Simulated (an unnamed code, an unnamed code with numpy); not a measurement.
# Electron–phonon renormalisation of the gap of C (Diamond)

How does the gap of C (Diamond) change when the atoms vibrate?

Method: DFT PBE, scalar-relativistic, plane waves, PAW, in the unnamed code.

The experiments to compare with:

For C, diamond (bulk crystal), “Strain broadening of the 1042-nm zero-phonon line of the NV- center in diamond: a promising spectroscopic tool for defect tomography” (2017, arxiv:1701.05631) quotes earlier work: bulk modulus (bulk modulus of diamond, quoted experimental value) 443 GPa [passing remark in the paper's DFT part; literature experimental value with no source or …].

“Damage-free highly efficient plasma-assisted polishing of a 20-mm square large mosaic single crystal diamond substrate” (2020, pmc:7655941) reports for C, diamond, by confocal micro-Raman, 532 nm excitation (mosaic (100) single crystal grown by microwave plasma CVD with nitrogen addition, plasma-assisted polished area): Raman mode (first-order diamond Raman line (zone-centre optical phonon), average …) 1332.9 cm⁻¹ [average over several points on polished mosaic CVD crystal; slightly shifted and …].

This is a report of a sequence of runs, with most program output left out.

## Step 1: Set-up

The structure is cubic, space group Fd-3m (No. 227). The conventional cell has a = 3.567 Å, b = 3.567 Å, c = 3.567 Å, α = 90.00°, β = 90.00°, γ = 90.00°. C has 4 C at 1.54 Å nearest.

## Step 2: Run at the given cell

The cell keeps its given size, so that the results do not carry the functional's error in volume. Symmetry or small forces leave the ions in place.

Contents of input.yaml:

```yaml
crystal:
  lattice:
    - [0.0, 1.78337, 1.78337]
    - [1.78337, 0.0, 1.78337]
    - [1.78337, 1.78337, 0.0]
  atoms:
    - { symbol: C, position: [0.5, 0.5, 0.5] }
    - { symbol: C, position: [0.75, 0.75, 0.75] }
kpoints:
  mp_grid: { grid: [12, 12, 12] }
hamiltonian:
  xc: pbe
scf:
  occupations: { method: gaussian, width: 0.02 }
output:
  forces: true
  stress: true
  eigenvalues: true
  populations: true
  write_density: true
  write_potential: true
  elf: true
  volumetric_format: npy
```

On the command line:

```
$ dft run input.yaml --threads 8 --pin off --max-ram 16384MiB --backend cpu --events-out ev --progress --plain --runs-dir out
```

The job ended after 0.22 s (8 threads of Arm Neoverse V2, shared host; peak memory 0.25 GiB).

This step gave:

```yaml
free_energy: -501.6156 eV
pressure: 1.782 GPa
energy_per_atom: -250.8078 eV
volume_per_atom: 5.672 Å³/atom
vbm_k: 0, 0, 0
cbm_k: 0, 0.3333, 0.3333
gap_on_the_ground_state_mesh: 4.160 eV
direct_gap_on_the_ground_state_mesh: 5.594 eV
```

Valence density in the ac plane of a cell with a along [110], b along [-110] and c along [001] of the cube at fractional y = 0.000, with atoms of C within 0.2 Å of it. It is the smooth field of the valence electrons, not physical close to the nuclei.

Values in e/Å³, 9 rows by 14 columns, each cell a mean:
```
1.6 1.1 0.5 0.3 0.4 0.8 1.5 1.6 1.1 0.5 0.3 0.4 0.8 1.5
1.0 0.6 0.2 0.1 0.2 0.4 0.8 1.0 0.6 0.2 0.1 0.2 0.4 0.8
0.3 0.2 0.1 0.1 0.1 0.2 0.3 0.3 0.2 0.1 0.1 0.1 0.2 0.3
0.1 0.1 0.2 0.2 0.2 0.2 0.1 0.1 0.1 0.2 0.2 0.2 0.2 0.1
0.1 0.2 0.4 0.7 0.6 0.3 0.1 0.1 0.2 0.4 0.7 0.6 0.3 0.1
0.2 0.4 1.0 1.5 1.3 0.6 0.3 0.2 0.4 1.0 1.5 1.3 0.6 0.3
0.6 0.9 1.5 1.8 1.7 1.2 0.7 0.6 0.9 1.5 1.8 1.7 1.2 0.7
1.4 1.5 1.7 1.6 1.7 1.6 1.5 1.4 1.5 1.7 1.6 1.7 1.6 1.5
1.8 1.7 1.1 0.8 0.9 1.4 1.8 1.8 1.7 1.1 0.8 0.9 1.4 1.8
```
Columns run along a (5.0 Å), rows up along c (3.6 Å), edges of the conventional cell, whose origin can differ from the input's. Atoms in or near the plane, at fractional coordinates: C at (0.00, 0.00), C at (0.50, 0.00), C at (0.25, 0.25), C at (0.75, 0.25).

ELF in the ac plane of a cell with a along [110], b along [-110] and c along [001] of the cube at fractional y = 0.000, with atoms of C within 0.2 Å of it. It is the smooth field of the valence electrons, not physical close to the nuclei.

Values, 9 rows by 14 columns, each cell a mean:
```
0.31 0.49 0.43 0.23 0.33 0.49 0.36 0.31 0.49 0.43 0.23 0.33 0.49 0.36
0.58 0.44 0.18 0.05 0.10 0.32 0.53 0.58 0.44 0.18 0.05 0.10 0.32 0.53
0.26 0.15 0.05 0.03 0.04 0.10 0.23 0.26 0.15 0.05 0.03 0.04 0.10 0.23
0.05 0.05 0.09 0.16 0.14 0.07 0.05 0.05 0.05 0.09 0.16 0.14 0.07 0.05
0.03 0.12 0.35 0.51 0.44 0.23 0.06 0.03 0.12 0.35 0.51 0.44 0.23 0.06
0.14 0.35 0.50 0.46 0.47 0.43 0.22 0.14 0.35 0.50 0.46 0.47 0.43 0.22
0.50 0.68 0.54 0.15 0.32 0.68 0.58 0.50 0.68 0.54 0.15 0.32 0.68 0.58
0.61 0.86 0.81 0.49 0.68 0.90 0.75 0.61 0.86 0.81 0.49 0.68 0.90 0.75
0.21 0.66 0.79 0.62 0.71 0.79 0.39 0.21 0.66 0.79 0.62 0.71 0.79 0.39
```
Columns run along a (5.0 Å), rows up along c (3.6 Å), edges of the conventional cell, whose origin can differ from the input's. Atoms in or near the plane, at fractional coordinates: C at (0.00, 0.00), C at (0.50, 0.00), C at (0.25, 0.25), C at (0.75, 0.25).

Electrostatic potential energy in the ac plane of a cell with a along [110], b along [-110] and c along [001] of the cube at fractional y = 0.000, with atoms of C within 0.2 Å of it. With pseudopotentials it is smooth inside the atoms' cores, unlike the true potential.

Values in eV, 9 rows by 14 columns, each cell a mean:
```
-49 -19   8  13  12  -2 -39 -49 -19   8  13  12  -2 -39
 -4   6  12  14  14  10   0  -4   6  12  14  14  10   0
 12  13  14  14  14  14  13  12  13  14  14  14  14  13
 14  14  14  13  14  14  14  14  14  14  13  14  14  14
 14  13  10   6   8  12  14  14  13  10   6   8  12  14
 13   9 -11 -34 -24   3  12  13   9 -11 -34 -24   3  12
  9   4 -31 -61 -50  -8   9   9   4 -31 -61 -50  -8   9
-21  -6 -14 -38 -27  -4 -15 -21  -6 -14 -38 -27  -4 -15
-59 -27   3   3   4  -8 -49 -59 -27   3   3   4  -8 -49
```
Columns run along a (5.0 Å; values clipped at the 3rd and 97th percentile), rows up along c (3.6 Å), edges of the conventional cell, whose origin can differ from the input's. Atoms in or near the plane, at fractional coordinates: C at (0.00, 0.00), C at (0.50, 0.00), C at (0.25, 0.25), C at (0.75, 0.25).

## Step 3: Curvature at the band edges

Central differences along 13 directions give the curvature at each extremum. Two step lengths are used, which the caption names.

input.yaml, the sections that differ from step 2:

```yaml
scf:
  occupations: { method: gaussian, width: 0.01 }
  n_extra_bands: 8
output:
  eigenvalues: true
  eigenstates:
    kpoints:
      - [0.0, 0.362899977, 0.362899977]
      - [0.0, 0.365170635, 0.365170635]
      - [0.002270657, 0.362899977, 0.365170635]
      - [0.002270657, 0.365170635, 0.362899977]
      - [0.001605597, 0.364505574, 0.366111172]
      - [-0.001605597, 0.364505574, 0.362899977]
      - [0.001605597, 0.366111172, 0.364505574]
      - [-0.001605597, 0.362899977, 0.364505574]
      [... 98 more points cut here ...]
checkpoint:
  read: start.run
  write: ck
  compress: false
  write_wavefunctions: false
  write_every: 100000
# crystal, kpoints, hamiltonian: as in step 2
```

Wall time 0.3 s (8 threads); peak memory 0.24 GiB; 1.2 s of CPU time.

Numbers from this step:

* gap: 4.136 eV
* least direct gap at the extrema: 5.594 eV

Principal masses from central differences at 0.008 and 0.03 1/Å; none where several bands meet, where no mass tensor could be fitted or where the gap at the point is too small for a parabola. Band extrema:

| band | point | k1 | k2 | k3 | valleys in the zone | degeneracy | E - E_VBM (eV) | direct gap there (eV) | m1 (m_e) | m2 (m_e) | m3 (m_e) | DOS mass of one valley (m_e) | conductivity mass (m_e) | non-parabolicity (1/eV) |
| --- | --- | --- | --- | --- | --- | --- | --- | --- | --- | --- | --- | --- | --- | --- |
| conduction | Γ-X 0.73 | 0 | 0.3629 | 0.3629 | 6 | 1 | 4.136 | 9.769 | 0.289 | 0.289 | 1.64 | 0.516 | 0.399 | - |
| valence | Γ | 0 | 0 | 0 | 1 | 3 | 0 | 5.594 | - | - | - | - | - | - |

Cartesian directions of the cell. Directional masses, by row:

| band | point | branch from the edge | offset from the edge (eV) | m along 100 (m_e) | m along 010 (m_e) | m along 001 (m_e) | m along 110 (m_e) | m along 101 (m_e) | m along 011 (m_e) | m along 111 (m_e) |
| --- | --- | --- | --- | --- | --- | --- | --- | --- | --- | --- |
| conduction | Γ-X 0.73 | 1 | 0 | 1.64 | 0.289 | 0.289 | 0.492 | 0.492 | 0.289 | 0.399 |
| valence | Γ | 1 | 0 | 0.514 | 0.514 | 0.514 | 2.1 | 2.1 | 2.1 | 0.691 |
| valence | Γ | 2 | 0 | 0.295 | 0.295 | 0.295 | 0.295 | 0.295 | 0.295 | 0.691 |
| valence | Γ | 3 | 0 | 0.295 | 0.295 | 0.295 | 0.206 | 0.206 | 0.206 | 0.171 |

The band alignment (eV, zero at the valence-band maximum):

|  | energy (eV) |
| --- | --- |
| conduction Γ-X 0.73 | 4.14 |
| valence Γ | 0.00 |
| valence Γ | 0.00 |
| valence Γ | 0.00 |

The refined gap is 4.136 eV, 24 meV under the value on the ground-state mesh, which misses an extremum. The valence top is threefold here, which spin–orbit coupling would split.

## Step 4: Linear response at Γ

Polar scattering is set by the two dielectric constants and the longitudinal optical modes, which linear response at the zone centre gives.

input.yaml, the sections that differ from step 3:

```yaml
scf:
  occupations: { method: fixed }
output:
  eigenvalues: true
phonons:
  method: dfpt
  dielectric: true
  rigid_motions: translations
# crystal, kpoints, hamiltonian: as in step 3
# checkpoint: removed
```

Elapsed: 3.5 s, on 8 threads; peak memory 0.46 GiB.

Numbers from this step:

| Item | Value |
| --- | --- |
| CBM k | 0.3333, 0, 0.3333 |
| Γ frequencies | 0, 0, 0, 1295, 1295, 1295 cm⁻¹ (negative: imaginary), no LO-TO term |
| point group | m-3m |

ε∞:

```
5.84 0.00 0.00
0.00 5.84 0.00
0.00 0.00 5.84
```

ε₀ (ions relaxed, fixed cell):

```
5.84 0.00 0.00
0.00 5.84 0.00
0.00 0.00 5.84
```

The Born charge (rows field, columns displacement) vanishes on all sites.

Transverse modes. No line of the infrared spectrum has any intensity.

No LO-TO term; unit eigenvectors of the mass-weighted matrix. Modes at Γ:

| mode | frequency (cm⁻¹) | symmetry |
| --- | --- | --- |
| 1 | 0.0 | T1u |
| 2 | 0.0 | T1u |
| 3 | 0.0 | T1u |
| 4 | 1295.2 | T2g |
| 5 | 1295.2 | T2g |
| 6 | 1295.2 | T2g |

Displacements in mode 5 (1295.2 cm⁻¹), the largest set to 1:
```
C1   0.00  0.18 -1.00
C2   0.00 -0.18  1.00
```

The ions add nothing to the dielectric constant, as no mode carries a dipole.

## Step 5: The crystal at rest, 2 atoms

The undisplaced cell with the same mesh and settings, so that errors cancel in the differences.

input.yaml, the sections that differ from step 4:

```yaml
scf:
  occupations: { method: gaussian, width: 0.01 }
  n_extra_bands: 8
output:
  eigenvalues: true
  eigenstates:
    kpoints:
      - [0.0, 0.0, 0.0]
      - [0.0, 0.362899977, 0.362899977]
      - [0.362899977, 0.0, 0.362899977]
      - [0.362899977, 0.362899977, 0.0]
checkpoint:
  read: start.run
  write: ck
  compress: false
  write_wavefunctions: false
  write_every: 100000
# crystal, kpoints, hamiltonian: as in step 4
# phonons: removed
```

It took 0.25 s on 8 threads; peak memory 0.23 GiB.

Numbers from this step:

```
CBM k : 0, 0.3333, 0.3333
```

From the run's Fermi level; bands 1 to 4 are filled. Levels at the listed points:

| k1 | k2 | k3 | band 2 (eV) | band 3 (eV) | band 4 (eV) | band 5 (eV) | band 6 (eV) | band 7 (eV) |
| --- | --- | --- | --- | --- | --- | --- | --- | --- |
| 0 | 0 | 0 | -2.08 | -2.08 | -2.08 | 3.514 | 3.514 | 3.514 |
| 0 | 0.3629 | 0.3629 | -10.26 | -7.714 | -7.714 | 2.056 | 4.928 | 12.74 |
| 0.3629 | 0 | 0.3629 | -10.26 | -7.714 | -7.714 | 2.056 | 4.928 | 12.74 |
| 0.3629 | 0.3629 | 0 | -10.26 | -7.714 | -7.714 | 2.056 | 4.928 | 12.74 |

At this level the gap is 4.16 eV on the k-mesh of the self-consistent run, which can miss the band edges.

## Step 6: Frozen phonon, amplitude 0.11409 amu½ Å

The atoms are displaced along one zone-centre mode by its zero-point amplitude, in both senses: the odd part gives the linear coupling, the even part the shift of the gap.

input.yaml, the sections that differ from step 5:

```yaml
crystal:
  lattice:
    - [0.0, 1.78337, 1.78337]
    - [1.78337, 0.0, 1.78337]
    - [1.78337, 1.78337, 0.0]
  atoms:
    - { symbol: C, position: [0.4934738736, 0.5065261264, 0.5065261264] }
    - { symbol: C, position: [0.7565261264, 0.7434738736, 0.7434738736] }
scf:
  occupations: { method: gaussian, width: 0.01 }
  n_extra_bands: 8
  convergence: { dr2_threshold: 1.0e-10 }
# kpoints, hamiltonian, output: as in step 5
# checkpoint: removed
```

The job ended after 0.45 s (8 threads; peak memory 0.27 GiB; 2.4 s of CPU time).

Numbers from this step:

```yaml
free_energy: -501.5755 eV
energy_per_atom: -250.7878 eV
cbm_k: 0.3333, 0, 0.3333
gap_on_the_ground_state_mesh: 3.401 eV
direct_gap_on_the_ground_state_mesh: 4.259 eV
```

From the run's Fermi level; bands 1 to 4 are filled. Levels at the listed points:

| k1 | k2 | k3 | band 2 (eV) | band 3 (eV) | band 4 (eV) | band 5 (eV) | band 6 (eV) | band 7 (eV) |
| --- | --- | --- | --- | --- | --- | --- | --- | --- |
| 0 | 0 | 0 | -3.131 | -2.385 | -1.701 | 2.558 | 3.139 | 3.825 |
| 0 | 0.3629 | 0.3629 | -10.59 | -8.31 | -7.821 | 1.703 | 4.614 | 12.06 |
| 0.3629 | 0 | 0.3629 | -10.65 | -8.036 | -7.994 | 1.678 | 4.533 | 12.45 |
| 0.3629 | 0.3629 | 0 | -10.65 | -8.036 | -7.994 | 1.678 | 4.533 | 12.45 |

## Step 7: Frozen phonon, amplitude -0.11409 amu½ Å

input.yaml, the sections that differ from step 6:

```yaml
crystal:
  lattice:
    - [0.0, 1.78337, 1.78337]
    - [1.78337, 0.0, 1.78337]
    - [1.78337, 1.78337, 0.0]
  atoms:
    - { symbol: C, position: [0.5065261264, 0.4934738736, 0.4934738736] }
    - { symbol: C, position: [0.7434738736, 0.7565261264, 0.7565261264] }
# kpoints, hamiltonian, scf, output: as in step 6
```

The job ended after 0.46 s (8 threads; peak memory 0.28 GiB; 2.4 s of CPU time).

## Step 8: Shifts by mode

The pairs of runs are combined mode by mode.

This step: DFT PBE, scalar-relativistic, plane waves, PAW (unnamed code with numpy post-processing).

Numbers from this step:

| Quantity | Value |
| --- | --- |
| zero-point shift from zone-centre modes | -132.4 meV |

D: r.m.s. linear shift or splitting per unit displacement, normalised to the mass of the cell; one member of each degenerate set. Frozen modes, by row:

| mode | symmetry | frequency (cm⁻¹) | degeneracy | \|D\| at the valence edge (eV/Å) | \|D\| at the conduction edge (eV/Å) | gap shift at the zero-point amplitude, one mode (meV) | frequency from the energy (cm⁻¹) |
| --- | --- | --- | --- | --- | --- | --- | --- |
| 4 | T2g | 1295 | 3 | 25.08 | 0 | -44.13 | 1294 |

Zone-centre optical modes alone, quadratic order. Table of gap shift by temperature:

| temperature (K) | gap shift (meV) |
| --- | --- |
| 0 | -132 |
| 100 | -132 |
| 200 | -132 |
| 300 | -133 |
| 400 | -135 |
| 600 | -145 |
| 800 | -161 |

## Step 9: Phonons

This step: DFT PBE, scalar-relativistic, plane waves, PAW (unnamed code).

Contents of input.yaml:

```yaml
crystal:
  lattice:
    - [0.0, 1.78337, 1.78337]
    - [1.78337, 0.0, 1.78337]
    - [1.78337, 1.78337, 0.0]
  atoms:
    - { symbol: C, position: [0.5, 0.5, 0.5] }
    - { symbol: C, position: [0.75, 0.75, 0.75] }
kpoints:
  mp_grid: { grid: [12, 12, 12] }
hamiltonian:
  xc: pbe
scf:
  occupations: { method: fixed }
output:
  eigenvalues: true
phonons:
  method: dfpt
  qmesh: [3, 3, 3]
  temperatures: { t_max: 1000, t_step: 50 }
  qpath:
    path:
      - [[0.0, 0.0, 0.0], [0.5, 0.0, 0.5], [0.625, 0.25, 0.625]]
      - [[0.375, 0.375, 0.75], [0.0, 0.0, 0.0], [0.5, 0.5, 0.5], [0.5, 0.25, 0.75], [0.5, 0.0, 0.5]]
    npoints: 10
```

The job ended after 3.7 s (8 threads; peak memory 0.51 GiB; 23 s of CPU time).

This step gave:

```yaml
free_energy: -501.6156 eV
energy_per_atom: -250.8078 eV
cbm_k: 0, 0.3333, 0.3333
lowest_on_path: 0 cm⁻¹
zero_point_energy: 0.3595 eV/cell
unstable_on_mesh: no
share_imaginary: 0
highest_frequency: 1317 cm⁻¹
mean_frequency: 966.7 cm⁻¹
debye_temperature_moment2: 1863 K, from the second moment of the spectrum
log_mean_frequency: 920.1 cm⁻¹
gap_on_the_ground_state_mesh: 4.160 eV
direct_gap_on_the_ground_state_mesh: 5.594 eV
```

No LO-TO term. The phonon branches at the labelled points (cm⁻¹):

| point | branch 1 | branch 2 | branch 3 | branch 4 | branch 5 | branch 6 |
| --- | --- | --- | --- | --- | --- | --- |
| Γ | 0 | 0 | 0 | 1295 | 1295 | 1295 |
| halfway | 522 | 522 | 751 | 1204 | 1204 | 1317 |
| X | 797 | 797 | 1040 | 1040 | 1193 | 1193 |
| halfway | 786 | 848 | 1024 | 1048 | 1157 | 1205 |
| U | 753 | 971 | 990 | 1058 | 1074 | 1225 |
| jump to K | 753 | 971 | 990 | 1058 | 1074 | 1225 |
| halfway | 481 | 576 | 759 | 1218 | 1238 | 1278 |
| Γ | 0 | 0 | 0 | 1295 | 1295 | 1295 |
| halfway | 399 | 399 | 697 | 1245 | 1245 | 1302 |
| L | 557 | 557 | 1024 | 1190 | 1190 | 1266 |
| halfway | 673 | 782 | 1005 | 1116 | 1191 | 1205 |
| W | 886 | 886 | 1010 | 1010 | 1155 | 1155 |
| halfway | 836 | 836 | 1030 | 1030 | 1175 | 1175 |
| X | 797 | 797 | 1040 | 1040 | 1193 | 1193 |

Tetrahedra on 30 30 30, mean over bins of 20 cm⁻¹. Phonon density of states against wavenumber; read off at these points:

| wavenumber (cm⁻¹) | phonon density of states (1/cm⁻¹/cell) |
| --- | --- |
| 10 | 0 |
| 70 | 3.0e-5 |
| 130 | 1.0e-4 |
| 190 | 2.2e-4 |
| 250 | 4.0e-4 |
| 310 | 6.5e-4 |
| 390 | 0.00115 |
| 450 | 0.00172 |
| 510 | 0.00265 |
| 570 | 0.00476 |
| 630 | 0.00515 |
| 690 | 0.00548 |
| 750 | 0.0057 |
| 770 | 0.00575 |
| 810 | 0.00474 |
| 870 | 0.00388 |
| 930 | 0.00439 |
| 1010 | 0.0111 |
| 1070 | 0.00389 |
| 1130 | 0.00985 |
| 1190 | 0.0169 |
| 1210 | 0.0207 |
| 1250 | 0.0114 |
| 1310 | 0.00569 |

The highest branch reaches 1317 cm⁻¹ on this path, between Γ and X. No branch goes imaginary on this path.

## Step 10: The crystal at rest, 54 atoms

System of this step: C (Diamond). The cell holds 54 atoms: 54 C. Its edges and angles: a = 7.566 Å, b = 7.566 Å, c = 7.566 Å, α = 60.0°, β = 60.0°, γ = 60.0°. It derives from C, repeated 3×3×3.

Contents of input.yaml:

```yaml
crystal:
  lattice:
    - [0.0, 5.35011, 5.35011]
    - [5.35011, 0.0, 5.35011]
    - [5.35011, 5.35011, 0.0]
  atoms:
    - { symbol: C, position: [0.1666666667, 0.1666666667, 0.1666666667] }
    - { symbol: C, position: [0.5, 0.1666666667, 0.1666666667] }
    - { symbol: C, position: [0.8333333333, 0.1666666667, 0.1666666667] }
    - { symbol: C, position: [0.1666666667, 0.5, 0.1666666667] }
    - { symbol: C, position: [0.5, 0.5, 0.1666666667] }
    - { symbol: C, position: [0.8333333333, 0.5, 0.1666666667] }
    - { symbol: C, position: [0.1666666667, 0.8333333333, 0.1666666667] }
    - { symbol: C, position: [0.5, 0.8333333333, 0.1666666667] }
[... 42 atom lines left out ...]
    - { symbol: C, position: [0.9166666667, 0.5833333333, 0.9166666667] }
    - { symbol: C, position: [0.25, 0.9166666667, 0.9166666667] }
    - { symbol: C, position: [0.5833333333, 0.9166666667, 0.9166666667] }
    - { symbol: C, position: [0.9166666667, 0.9166666667, 0.9166666667] }
kpoints:
  mp_grid: { grid: [2, 2, 2] }
hamiltonian:
  xc: pbe
scf:
  occupations: { method: gaussian, width: 0.01 }
  n_extra_bands: 13
output:
  stress: true
  eigenvalues: true
  eigenstates:
    kpoints:
      - [0.0, 0.0, 0.0]
      - [0.0, 0.088699932, 0.088699932]
      - [0.088699932, 0.0, 0.088699932]
      - [0.088699932, 0.088699932, 0.0]
```

The job ended after 3.1 s (8 threads; peak memory 1.1 GiB).

This step gave:

```
free energy     : -13543.3634 eV
pressure        : 1.813 GPa
energy per atom : -250.8030 eV
```

From the run's Fermi level; bands 1 to 108 are filled. Levels at the listed points:

| k1 | k2 | k3 | band 106 (eV) | band 107 (eV) | band 108 (eV) | band 109 (eV) | band 110 (eV) | band 111 (eV) |
| --- | --- | --- | --- | --- | --- | --- | --- | --- |
| 0 | 0 | 0 | -2.079 | -2.079 | -2.079 | 2.079 | 2.079 | 2.079 |
| 0 | 0.0887 | 0.0887 | -2.215 | -2.215 | -2.159 | 2.055 | 2.149 | 2.221 |
| 0.0887 | 0 | 0.0887 | -2.215 | -2.215 | -2.159 | 2.055 | 2.149 | 2.221 |
| 0.0887 | 0.0887 | 0 | -2.215 | -2.215 | -2.159 | 2.055 | 2.149 | 2.221 |

The run ends at a pressure of 1.81 GPa.

(Continued in part 2 of 2.)

[Launcher and loader lines and one remark on files are left out of these logs.]

[Logs are printed without paths, hosts, clocks, repeated set-up lines and the standing remarks that a program may print on its own settings, such as how far it seeks lower states.]

[Hosts, paths, dates, database ids (printed as entryN), source tags and the programs' standing remarks are cut or masked in the printed files.]
